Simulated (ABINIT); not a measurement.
# RbHO (P2_1/m): G0W0 with ABINIT, start to end

Wanted: ground state, empty states, screening and self-energy for RbHO (P2_1/m).

Program: ABINIT 10.8.3. Level of theory: LDA and many-body steps on it, plane waves. Results are calculated unless marked as measured.

## Step 1: Set-up

Symmetry: P2_1/m, No. 11, monoclinic system. Conventional cell: a = 4.172 Å, b = 4.156 Å, c = 5.952 Å, α = 90.00°, β = 104.16°, γ = 90.00°. Rb has 4 H at 2.78 to 3.17 Å and 6 O at 2.78 to 3.31 Å nearest. Nearest to H lie 3 O at 0.97 to 2.76 Å and 2 H at 2.26 Å and 4 Rb at 2.78 to 3.17 Å. Nearest to O lie 3 H at 0.97 to 2.76 Å and 6 Rb at 2.78 to 3.31 Å. Farther neighbours and most contacts between anions are not listed.

The cell and positions are those that the Materials Project relaxed with its own functionals (PBE, PBE+U or r2SCAN), kept fixed.

## Step 2: Ground state

This step: ABINIT 10.8.3; DFT, LDA, plane waves, norm-conserving pseudopotentials.

The ground-state density comes first.

File run.abi:

```
acell 3*1.0 Angstrom
rprim 
  4.172359117500 0.000000000000 0.000000000000
  0.000000000000 4.156202050000 0.000000000000
  -1.455681873500 0.000000000000 5.771725941300
ntypat 3
znucl 37 1 8
natom 6
typat 1 1 2 2 3 3
xred 
  0.173336760000 0.250000000000 0.288281310000
  0.826663240000 0.750000000000 0.711718690000
  0.477848900000 0.250000000000 0.922349690000
  0.522151100000 0.750000000000 0.077650310000
  0.329041530000 0.250000000000 0.769892590000
  0.670958470000 0.750000000000 0.230107410000
pp_dirpath "pseudos"
pseudos "Rb.upf, H.upf, O.upf"
ecut 36
ngkpt 6 6 4
nshiftk 1
shiftk 0 0 0
kptopt 1
chksymbreak 0
nband 23
occopt 1
tolvrs 1e-10
nstep 60
prtwf 0
optforces 0
optstress 0
indata_prefix "in"
outdata_prefix "out"
tmpdata_prefix "tmp"
```

On the command line:

```
$ OMP_NUM_THREADS=1 mpirun -n 4 abinit run.abi > log
```

Numbers of over 12 decimals in the logs are rounded to 6 here.

Output:

```text
.Version 10.8.3 of ABINIT. v10.8.2 released Aug 2026.

 Symmetries : space group P2_1/m (# 11); Bravais mP (primitive monocl.)
================================================================================
 Values of the parameters that define the memory need of the present run
     intxc =       0    ionmov =       0      iscf =       7    lmnmax =       6
     lnmax =       6     mgfft =      64  mpssoang =       3    mqgrid =    3001
     natom =       6  nloc_mem =       1    nspden =       1   nspinor =       1
    nsppol =       1      nsym =       4    n1xccc =    2501    ntypat =       3
    occopt =       1   xclevel =       1
-    mband =          23        mffmem =           1         mkmem =          14
       mpw =        6992          nfft =      129600          nkpt =          56
================================================================================
  Rough estimation (10% accuracy) of disk space for files :
================================================================================

--------------------------------------------------------------------------------
------------- Echo of variables that govern the present computation ------------
--------------------------------------------------------------------------------
 -outvars: echo values of preprocessed input variables --------
            acell      1.8897261259E+00  1.8897261259E+00  1.8897261259E+00 Bohr

      chksymbreak           0
             ecut      3.60000000E+01 Hartree
-          fftalg         312

              ixc       -1012
              kpt      0.00000000E+00  0.00000000E+00  0.00000000E+00
                       1.66666667E-01  0.00000000E+00  0.00000000E+00
                       3.33333333E-01  0.00000000E+00  0.00000000E+00
                       5.00000000E-01  0.00000000E+00  0.00000000E+00
                       0.00000000E+00  1.66666667E-01  0.00000000E+00
                       1.66666667E-01  1.66666667E-01  0.00000000E+00
                       3.33333333E-01  1.66666667E-01  0.00000000E+00
                       5.00000000E-01  1.66666667E-01  0.00000000E+00
                       0.00000000E+00  3.33333333E-01  0.00000000E+00
   [... 39 further rows ...]
                       0.00000000E+00  3.33333333E-01  5.00000000E-01
                       1.66666667E-01  3.33333333E-01  5.00000000E-01
                       outvar_i_n : Printing only first  50 k-points.
         kptrlatt        6    0    0      0    6    0      0    0    4
          kptrlen      4.49941085E+01
P           mkmem          14
            natom           6
            nband          23
            ngfft          45      45      64
             nkpt          56
            nstep          60
             nsym           4
           ntypat           3
              occ      2.000000  2.000000  2.000000  2.000000  2.000000  2.000000
                       2.000000  2.000000  2.000000  2.000000  2.000000  2.000000
                       2.000000  2.000000  2.000000  2.000000  0.000000  0.000000
                       0.000000  0.000000  0.000000  0.000000  0.000000
        optforces           0
        optstress           0
            prtwf           0
            rprim      4.1723591175E+00  0.0000000000E+00  0.0000000000E+00
[...]
spgroup          11

           tolvrs      1.00000000E-10

             xred      1.7333676000E-01  2.5000000000E-01  2.8828131000E-01
[...]
znucl       37.00000    1.00000    8.00000

================================================================================

 chkinp: Checking input parameters for consistency.

================================================================================
== DATASET  1 ==================================================================
-   mpi_nproc: 4, omp_nthreads: 1 (-1 if OMP is not activated)

--- !DatasetInfo
iteration_state: {dtset: 1, }
dimensions: {natom: 6, nkpt: 56, mband: 23, nsppol: 1, nspinor: 1, nspden: 1, mpw: 6992, }
cutoff_energies: {ecut:  36.0, pawecutdg:  -1.0, }
electrons: {nelect:   3.20000000E+01, charge:   0.00000000E+00, occopt:   1.00000000E+00, tsmear:   1.00000000E-02, }

 Real(R)+Recip(G) space primitive vectors, cartesian coordinates (Bohr,Bohr^-1):
 R(1)=  7.8846160  0.0000000  0.0000000  G(1)=  0.1268293  0.0000000  0.0319875
 R(2)=  0.0000000  7.8540836  0.0000000  G(2)=  0.0000000  0.1273223  0.0000000
 R(3)= -2.7508401  0.0000000 10.9069813  G(3)=  0.0000000  0.0000000  0.0916844
 Unit cell volume ucvol=  6.7543045E+02 bohr^3
 Angles (23,13,12)=  9.00000000E+01  1.04155309E+02  9.00000000E+01 degrees

 getcut: wavevector=  0.0000  0.0000  0.0000  ngfft=  45  45  64
         ecut(hartree)=     36.000   => boxcut(ratio)=   2.06624

--- Pseudopotential description ------------------------------------------------
- Rb Generated using ONCVPSP code by D. R. Hamann
- 37.00000   9.00000  180309                  znucl, zion, pspdat
12 -1012 2 -1 2226                            pspcod,pspxc,lmax,lloc,mmax
     nproj     2     2     2
  pspatm : epsatm=   34.43095479
         --- l  ekb(1:nproj) -->
[...]
pspatm: atomic psp has been read  and splines computed

- H Generated using ONCVPSP code by D. R. Hamann
-  1.00000   1.00000  180309                  znucl, zion, pspdat
12 -1012 1 -1 1180                            pspcod,pspxc,lmax,lloc,mmax
     nproj     2     1     0
  pspatm : epsatm=    0.35439867
         --- l  ekb(1:nproj) -->
[...]
1   -0.275071
 pspatm: atomic psp has been read  and splines computed

- O Generated using ONCVPSP code by D. R. Hamann
-  8.00000   6.00000  201201                  znucl, zion, pspdat
12 -1012 2 -1 926                             pspcod,pspxc,lmax,lloc,mmax
     nproj     2     2     1
  pspatm : epsatm=    6.27558587
         --- l  ekb(1:nproj) -->
[...]
2   -1.033686
 pspatm: atomic psp has been read  and splines computed

   2.62790012E+03                                ecore*ucvol(ha*bohr**3)
--------------------------------------------------------------------------------

_setup2: Arith. and geom. avg. npw (full set) are    6968.368    6968.359

================================================================================

--- !BeginCycle
iteration_state: {dtset: 1, }
solver: {iscf: 7, nstep: 60, nline: 4, wfoptalg: 0, }
tolerances: {tolvrs: 1.00E-10, }

     iter   Etot(hartree)      deltaE(h)  residm     vres2
 ETOT  1  -88.076883542549    -8.808E+01 1.542E-01 1.731E+03
 ETOT  2  -87.894917120748     1.820E-01 5.372E-02 1.877E+03
 ETOT  3  -88.473981723217    -5.791E-01 9.672E-03 1.494E+02
 ETOT  4  -88.506564587744    -3.258E-02 7.835E-03 8.298E+00
 ETOT  5  -88.508525866880    -1.961E-03 4.097E-03 3.030E-01
 ETOT  6  -88.508602275581    -7.641E-05 2.709E-03 3.645E-03
 ETOT  7  -88.508602926286    -6.507E-07 4.219E-04 5.833E-04
 ETOT  8  -88.508603008334    -8.205E-08 2.703E-04 1.884E-05
 ETOT  9  -88.508603010924    -2.590E-09 1.471E-04 1.531E-06
 ETOT 10  -88.508603011115    -1.910E-10 9.473E-05 2.298E-08
 ETOT 11  -88.508603011119    -4.363E-12 1.505E-04 2.280E-09
 ETOT 12  -88.508603011120    -7.532E-13 9.028E-05 3.970E-10
 ETOT 13  -88.508603011119     7.390E-13 1.354E-04 1.463E-11

 At SCF step   13       vres2   =  1.46E-11 < tolvrs=  1.00E-10 =>converged.

--- !ResultsGS
iteration_state: {dtset: 1, }
comment   : Summary of ground state results
lattice_vectors:
- [  7.8846160,   0.0000000,   0.0000000, ]
- [  0.0000000,   7.8540836,   0.0000000, ]
- [ -2.7508401,   0.0000000,  10.9069813, ]
lattice_lengths: [   7.88462,    7.85408,   11.24853, ]
lattice_angles: [ 90.000, 104.155,  90.000, ] # degrees, (23, 13, 12)
lattice_volume:   6.7543045E+02
convergence: {deltae:  7.390E-13, res2:  1.463E-11, residm:  1.354E-04, diffor:  0.000E+00, }
etotal    :  -8.85086030E+01
entropy   :   0.00000000E+00
fermie    :  -9.66122946E-03
cartesian_stress_tensor: null
pressure_GPa: null
xred      :
- [  1.7334E-01,   2.5000E-01,   2.8828E-01, Rb]
- [  8.2666E-01,   7.5000E-01,   7.1172E-01, Rb]
- [  4.7785E-01,   2.5000E-01,   9.2235E-01,  H]
- [  5.2215E-01,   7.5000E-01,   7.7650E-02,  H]
- [  3.2904E-01,   2.5000E-01,   7.6989E-01,  O]
- [  6.7096E-01,   7.5000E-01,   2.3011E-01,  O]
cartesian_forces: null
force_length_stats: {min: null, max: null, mean: null, }

 Integrated electronic density in atomic spheres:
 ------------------------------------------------
 Atom  Sphere_radius  Integrated_density
[...]
================================================================================

 ----iterations are completed or convergence reached----

 Mean square residual over all n,k,spin=   28.062E-08; max=  13.537E-05
 reduced coordinates (array xred) for    6 atoms
[...]
0.826663240000      0.750000000000      0.711718690000
       0.477848900000      0.250000000000      0.922349690000
       0.522151100000      0.750000000000      0.077650310000
       0.329041530000      0.250000000000      0.769892590000
       0.670958470000      0.750000000000      0.230107410000
 rms dE/dt=  0.0000E+00; max dE/dt=  0.0000E+00; dE/dt below (all hartree)
    1       0.000000000000      0.000000000000      0.000000000000
    2       0.000000000000      0.000000000000      0.000000000000
    3       0.000000000000      0.000000000000      0.000000000000
    4       0.000000000000      0.000000000000      0.000000000000
    5       0.000000000000      0.000000000000      0.000000000000
    6       0.000000000000      0.000000000000      0.000000000000

 cartesian coordinates (angstrom) at end:
    1      0.303577     1.039051     1.663881
    2      2.413100     3.117152     4.107845
    3      0.651109     1.039051     5.323550
    4      2.065568     3.117152     0.448176
    5      0.252161     1.039051     4.443609
    6      2.464517     3.117152     1.328117
 length scales=  1.889726125908  1.889726125908  1.889726125908 bohr
              =  1.000000000000  1.000000000000  1.000000000000 angstroms
 prteigrs : about to open file out_EIG
 Fermi (or HOMO) energy (hartree) =  -0.00966   Average Vxc (hartree)=  -0.33231
 Eigenvalues (hartree) for nkpt=  56  k points:
 kpt#   1, nband= 23, wtk=  0.00694, kpt=  0.0000  0.0000  0.0000 (reduced coord)
  -0.92393   -0.91883   -0.62001   -0.61130   -0.36130   -0.34066   -0.33839   -0.33121
  -0.32815   -0.32678   -0.15724   -0.14608   -0.02346   -0.02224   -0.01516   -0.01188
   0.10066    0.17630    0.24466    0.26230    0.26243    0.27979    0.31083
 prteigrs : prtvol=0 or 1, do not print more k-points.

--- !EnergyTerms
iteration_state     : {dtset: 1, }
comment             : Components of total free energy in Hartree
kinetic             :  3.78076873457878E+01
hartree             :  1.93885611403202E+01
xc                  : -2.30372521427696E+01
Ewald energy        : -5.96494369626157E+01
psp_core            :  3.89070423178851E+00
local_psp           : -5.89938842637351E+01
non_local_psp       : -7.91498235989516E+00
total_energy        : -8.85086030111190E+01
total_energy_eV     : -2.40844178262776E+03
band_energy         : -1.10762856068435E+01

== END DATASET(S) ==============================================================
================================================================================

 -outvars: echo values of variables after computation  --------
           etotal     -8.8508603011E+01
            nband          23
             nkpt          56
          spgroup          11
 [... the other variables as echoed above ...]

 Calculation completed.
```

Wall time 1.8 min (4 MPI ranks of Arm Neoverse V1, shared host); peak memory 0.48 GiB.

Numbers from this step:

```
total energy               : -2408.4418 eV
gap                        : 3.002 eV
k of the valence top       : 0, 0, 0.5
k of the conduction bottom : 0, 0, 0
least direct gap           : 3.062 eV
```

The gap is indirect, with the least direct gap 0.06 eV higher.

(Continued in part 2 of 3.)

[Paths, hosts, dates, memory and timing lines, banners, echoed tables and standing remarks are left out of the program output.]

[Logs are printed without paths, hosts, clocks, repeated set-up lines and the standing remarks that a program may print on its own settings, such as how far it seeks lower states.]

[Runs of the session that timed out or met a known fault of the program may be left out.]

[Hosts, paths, dates, database ids (printed as entryN), source tags and the programs' standing remarks are cut or masked in the printed files.]

[G0W0 gaps are taken among the corrected bands and points alone; a level outside them can change the order at an edge.]

[Where the unnamed code stands beside ABINIT at settings called matched, ABINIT's density can come from a denser mesh and the files from another edition; pairs whose starting gaps differed by over 0.03 eV were left out, so agreement reads better than it is.]
